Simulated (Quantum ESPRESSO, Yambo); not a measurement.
# SnS2 (P-3m1): G0W0 with Yambo, start to end, part 2 of 3

Wanted: ground state, empty states, screening and self-energy for SnS2 (P-3m1).

Quantum ESPRESSO 7.5 and Yambo 5.3.0; PBE and many-body steps on it, plane waves. Known limits of the many-body steps: not at the basis limit; no spin-orbit coupling; coarse k mesh.

So far. Step 2 (Ground state): The gap is indirect, with the least direct gap 0.44 eV higher. Step 3 (Bands along the symmetry lines): The gap is 1.368 eV, −0.076 eV from the run before at this level.

### 4. Empty states on the mesh, 3×3×2 mesh, 117 bands

Level of this step: DFT, PBE, plane waves, norm-conserving pseudopotentials (Quantum ESPRESSO).

The sums over transitions need many empty states on a uniform mesh; this step solves for them.

File pw.in:

```
&control
  calculation = 'nscf'
  prefix = 'x'
  outdir = 'o'
  pseudo_dir = 'pseudo'
/
&system
  ibrav = 0
  nat = 3
  ntyp = 2
  ecutwfc = 84.0
  nbnd = 117
  force_symmorphic = .true.
/
&electrons
  conv_thr = 1e-9
  electron_maxstep = 80
  diago_full_acc = .true.
  diago_thr_init = 5e-6
/
ATOMIC_SPECIES
  Sn 118.71 Sn.upf
  S 32.06 S.upf
CELL_PARAMETERS angstrom
  3.6455998776 0.0000000284 0.0000000000
  -1.8227999634 3.1571820918 0.0000000000
  0.0000000000 0.0000000000 5.8934000000
ATOMIC_POSITIONS crystal
  Sn 0.0000000000 0.0000000000 0.0000000000
  S 0.3333333333 0.6666666667 0.2527495428
  S 0.6666666667 0.3333333333 0.7472504572
K_POINTS automatic
  3 3 2 0 0 0
```

Run with:

```bash
> OMP_NUM_THREADS=1 mpirun -n 8 pw.x -nk 4 -in pw.in > pw.out
```

The log of the run:

```text
[banner, memory and clock lines left out]
Program PWSCF v.7.5 starts

     Atomic positions and unit cell read from directory:
     o/x.save/

     Message from routine setup:
     using ibrav=0 with symmetry is DISCOURAGED, use correct ibrav instead

     bravais-lattice index     =            0
     lattice parameter (alat)  =       6.8892  a.u.
     unit-cell volume          =     457.7530 (a.u.)^3
     number of atoms/cell      =            3
     number of atomic types    =            2
     number of electrons       =        34.00
     number of Kohn-Sham states=          117
     kinetic-energy cutoff     =      84.0000  Ry
     charge density cutoff     =     336.0000  Ry
     Exchange-correlation= PBE
                           (   1   4   3   4   0   0   0)

     celldm(1)=   6.889185  celldm(2)=   0.000000  celldm(3)=   0.000000
     celldm(4)=   0.000000  celldm(5)=   0.000000  celldm(6)=   0.000000

     crystal axes: (cart. coord. in units of alat)
               a(1) = (   1.000000   0.000000   0.000000 )
               a(2) = (  -0.500000   0.866025   0.000000 )
               a(3) = (   0.000000   0.000000   1.616579 )

     reciprocal axes: (cart. coord. in units 2 pi/alat)
               b(1) = (  1.000000  0.577350 -0.000000 )
               b(2) = ( -0.000000  1.154701  0.000000 )
               b(3) = (  0.000000 -0.000000  0.618590 )
     Pseudo is Norm-conserving + core correction, Zval = 22.0
     Generated using ONCVPSP code by D. R. Hamann
     Using radial grid of 1628 points,  6 beta functions with:
     Pseudo is Norm-conserving + core correction, Zval =  6.0
     Generated using ONCVPSP code by D. R. Hamann
     Using radial grid of 1146 points,  6 beta functions with:
     Sn               22.00   118.71000     Sn( 1.00)
     S                 6.00    32.06000     S ( 1.00)

     12 Sym. Ops., with inversion, found

   Cartesian axes

     site n.     atom                  positions (alat units)
         1        Sn     tau(   1) = (   0.0000000   0.0000000   0.0000000  )
         2        S      tau(   2) = (  -0.0000000   0.5773503   0.4085896  )
         3        S      tau(   3) = (   0.5000000   0.2886751   1.2079894  )

     number of k points=     6
                       cart. coord. in units 2pi/alat
        k(    1) = (   0.0000000   0.0000000   0.0000000), wk =   0.1111111
        k(    2) = (   0.0000000   0.0000000  -0.3092951), wk =   0.1111111
        k(    3) = (  -0.0000000   0.3849002   0.0000000), wk =   0.6666667
        k(    4) = (  -0.0000000   0.3849002  -0.3092951), wk =   0.6666667
        k(    5) = (   0.3333333   0.5773503   0.0000000), wk =   0.2222222
        k(    6) = (   0.3333333   0.5773503  -0.3092951), wk =   0.2222222

     Dense  grid:    47651 G-vectors     FFT dimensions: (  45,  45,  72)

     The potential is recalculated from file :
     o/x.save/charge-density

     Starting wfcs are   21 randomized atomic wfcs +   96 random wfcs

     Band Structure Calculation

     End of band structure calculation

          k = 0.0000 0.0000 0.0000 (  5931 PWs)   bands (ev):

  -121.4968 -77.2761 -77.2761 -77.2675 -13.5095 -13.5095 -13.4680 -13.4415
   -13.4415  -6.3001  -4.2810   1.7480   6.8768   6.8768   7.1263   7.1263
     7.4434   9.3638  11.1719  12.9221  12.9221  16.3131  16.9771  16.9771
[...]
[... 3 further rows ...]
[...]
72.6554  73.1009  73.1009  73.2911  73.5791

          k = 0.0000 0.0000-0.3093 (  5936 PWs)   bands (ev):

[...]
[... 3 further rows ...]
[...]
69.8941  70.1089  71.1854  71.3827  73.0942

          k =-0.0000 0.3849 0.0000 (  5960 PWs)   bands (ev):

[...]
51.3272  51.8013  52.0656  52.7524  53.2977  53.7243  54.3649  55.2286
     [... 3 further rows ...]
    68.9548  69.5324  69.6048  70.2432  70.3209  70.6936  72.4925  72.6224
    73.0970  73.2621  73.3563  74.0656  74.1608

          k =-0.0000 0.3849-0.3093 (  5940 PWs)   bands (ev):

     [... further k-points ...]

     highest occupied, lowest unoccupied level (ev):     7.4434    9.3137

     XML data file, pseudopotentials, collected wavefunctions
```

Elapsed: 7.6 s, on 8 MPI ranks of Arm Neoverse V2, shared host; peak memory 0.63 GiB; 59 s of CPU time.

This step gave:

- gap: 1.870 eV
- k of the valence top: 0, 0, 0
- k of the conduction bottom: 0, 0.3333, -0.5
- least direct gap: 1.920 eV
- k points computed: 6
- lowest point of the top converged band, above the valence top: 65.6509 eV

On this mesh the gap is 1.870 eV. The earlier step found 1.444 eV, so this mesh misses an edge.

### 5. Conversion and set-up

This step: Yambo 5.3.0; conversion and set-up on PBE, plane waves, norm-conserving pseudopotentials.

The states are converted to the many-body program's format and the q mesh is built.

Run with:

```bash
> (cd o/x.save; p2y > p2y.log; mv SAVE ../..); yambo > setup.log
```

The log of the run:

```text
 Yambo, version 5.3.0

 [02] CORE Variables Setup
 =========================

  [02.01] Unit cells
  ==================

  Cell kind             :  HCP
  Atoms in the cell     :  Sn  S
  number of Sn atoms    :  1
  number of S  atoms    :  2

  List of atomic masses
  Mass of Sn    :  118.7100
  Mass of S     :  32.06000

  List of atomic coordinates    : [cc]
  Sn1       :  0.000000  0.000000  0.000000  order 1
  S1       : -0.313360E-7   3.97747      2.81485     order 2
  S2       :  3.444593  1.988737  8.322063  order 3

  Alat factors          :   6.88919   5.96621  11.13691 [a.u.]
  Direct lattice volume :  457.7530 [a.u.]
  Direct lattice vectors:  A[ 1 ]  A[ 2 ]  A[ 3 ]
   A[ 1 ]:   1.00000     0.899536E-8   0.00000     [iru]
    6.88919     0.536682E-7   0.00000     [cc]
   A[ 2 ]: -0.500000  1.000000  0.000000  [iru]
  -3.444593  5.966209  0.000000  [cc]
   A[ 3 ]:  0.000000  0.000000  1.000000  [iru]
    0.00000   0.00000  11.13691  [cc]

  Recip. lattice volume :  0.541887 [a.u.]
  Recip. lattice vectors:  B[ 1 ]  B[ 2 ]  B[ 3 ]
   B[ 1 ]:  1.000000  0.500000  0.000000  [iku]
   0.912036  0.526564 -0.000000  [cc]
   B[ 2 ]: -0.899536E-8   1.00000      0.00000     [iku]
  -0.820410E-8   1.05313      0.00000     [cc]
   B[ 3 ]:  0.000000  0.000000  1.000000  [iku]
   0.000000 -0.000000  0.564177  [cc]

  [02.02] Symmetries
  ==================

  Inversion symmetry    : yes
  Spatial inversion     : yes
  Inversion index       :   7
  K-space Time-reversal : no
  Magnetic symmetries   : no
  Group table correct   : yes
  Symmetries units      :  [cc]

   [S  1]:   1.0000      0.31582E-24   0.0000      0.18567E-15   1.0000       0.0000       0.0000       0.0000       1.0000
   [S  2]:   1.00000     0.155804E-7   0.00000     0.155835E-7  -1.00000      0.00000      0.00000      0.00000     -1.00000
   [S  3]: -0.500000  0.866025  0.000000 -0.866025 -0.500000  0.000000  0.000000  0.000000  1.000000
[...]
[S 11]:  0.500000  0.866025  0.000000  0.866025 -0.500000  0.000000  0.000000  0.000000  1.000000
   [S 12]:  0.500000 -0.866025  0.000000 -0.866025 -0.500000  0.000000  0.000000  0.000000  1.000000

  [02.03] Reciprocal space
  ========================

  nG shells         :  2195
  nG charge         :   47651
  nG WFs            :   7293
  nC WFs            :   6000
  G-vecs. in first 80 shells:  [ Number ]
     1    3    9   11   23   35   37   43   55
    67   73   85   97   99  111  123  135  147
   159  161  185  197  221  233  245  251  263
[...]
941   965   977   989  1001  1013  1015  1039
  ...
  Shell energy in first 80 shells:  [ mHa ]
[...]
9509.23      9611.09      9755.38      10016.4      10185.4      10305.0      10536.3      10633.2      10695.4
    10720.2      10740.0      11172.8      11187.7      11419.0      11645.3      11680.0      11804.5      11849.1
[...]
K_min[ 3 ] : -0.33333      0.45917E-11   0.0000     [rlu]
  Grid dimensions      :  2  3  3
  K lattice UC volume  :  0.030105 [a.u.]

  IBZ K-points                                      :   6
  BZ  K-points                                      :  18

  K/Q-points units:
  rlu = crystal or reduced units; cc = cartesian coordinates; iku = interal k-units

  K [1]          [rlu]:  0.000000  0.000000  0.000000
         WF components:   5931
  K [2]          [rlu]:  0.000000  0.000000 -0.500000
         WF components:   5936
  K [3]          [rlu]:  0.75662E-24  0.33333       0.0000
         WF components:   5960
  K [4]          [rlu]:  0.75662E-24  0.33333     -0.50000
         WF components:   5940
  K [5]          [rlu]:  0.333333  0.333333  0.000000
         WF components:   6000
  K [6]          [rlu]:  0.333333  0.333333 -0.500000
         WF components:   5952

  [02.05] Energies & Occupations
  ==============================

  [X] === General ===
  [X] Electronic Temperature                        :  0.000000  0.000000 [eV K]
  [X] Bosonic    Temperature                        :  0.000000  0.000000 [eV K]
  [X] Finite Temperature mode                       : no
  [X] El. density                                   :  0.50124E+24 [cm-3]
  [X] Fermi Level                                   :  7.443394 [eV]

  [X] === Gaps and Widths ===
  [X] Conduction Band Min                           :  1.870315 [eV]
  [X] Valence Band Max                              :  0.000000 [eV]
  [X] Filled Bands                                  :  17
  [X] Empty Bands                                   :   18  117
  [X] Direct Gap                                    :  1.920360 [eV]
  [X] Direct Gap localized at k                     :  1
  [X] Indirect Gap                                  :  1.870315 [eV]
  [X] Indirect Gap between kpts                     :   1   4
  [X] Last valence band width                       :  1.427713 [eV]
  [X] 1st conduction band width                     :  1.258404 [eV]

  E @ K [1]:  [eV]
  -128.9401  -84.7195  -84.7195  -84.7109  -20.9529  -20.9529  -20.9114  -20.8849
[...]
occ @ K [1]
[...]
E @ K [2]:  [eV]
[...]
occ @ K [2]
[...]
E @ K [3]:  [eV]
[...]
occ @ K [3]
[...]
E @ K [4]:  [eV]
[...]
occ @ K [4]
[...]
E @ K [5]:  [eV]
[...]
occ @ K [5]
[...]
E @ K [6]:  [eV]
[...]
occ @ K [6]
[...]
0.000000  0.000000  0.000000  0.000000  0.000000  0.000000  0.000000  0.000000
   0.000000  0.000000  0.000000  0.000000  0.000000  0.000000  0.000000  0.000000

 [03] Transferred momenta grid and indexing
 ==========================================

 IBZ Q-points                                      :   6
 BZ  Q-points                                      :  18

 K/Q-points units:
 rlu = crystal or reduced units; cc = cartesian coordinates; iku = interal k-units

 Q [1]          [rlu]:  0.000000  0.000000  0.000000
 Q [2]          [rlu]:  0.000000  0.000000 -0.500000
 Q [3]          [rlu]:  0.71465E-16  0.33333       0.0000
 Q [4]          [rlu]:  0.71465E-16  0.33333     -0.50000
 Q [5]          [rlu]:  0.333333  0.333333  0.000000
 Q [6]          [rlu]:  0.333333  0.333333 -0.500000

  [03.01] X indexes
  =================

   [03.01.01] Sigma indexes
   ========================

 [06] Game Over & Game summary
```

Hardware: 1 MPI rank.

[end of part 2 of 3]

[Paths, hosts, dates, memory and timing lines, banners, echoed tables and standing remarks are left out of the program output.]

[Logs are printed without paths, hosts, clocks, repeated set-up lines and the standing remarks that a program may print on its own settings, such as how far it seeks lower states.]

[Runs of the session that timed out or met a known fault of the program may be left out.]

[Hosts, paths, dates, database ids (printed as entryN), source tags and the programs' standing remarks are cut or masked in the printed files.]
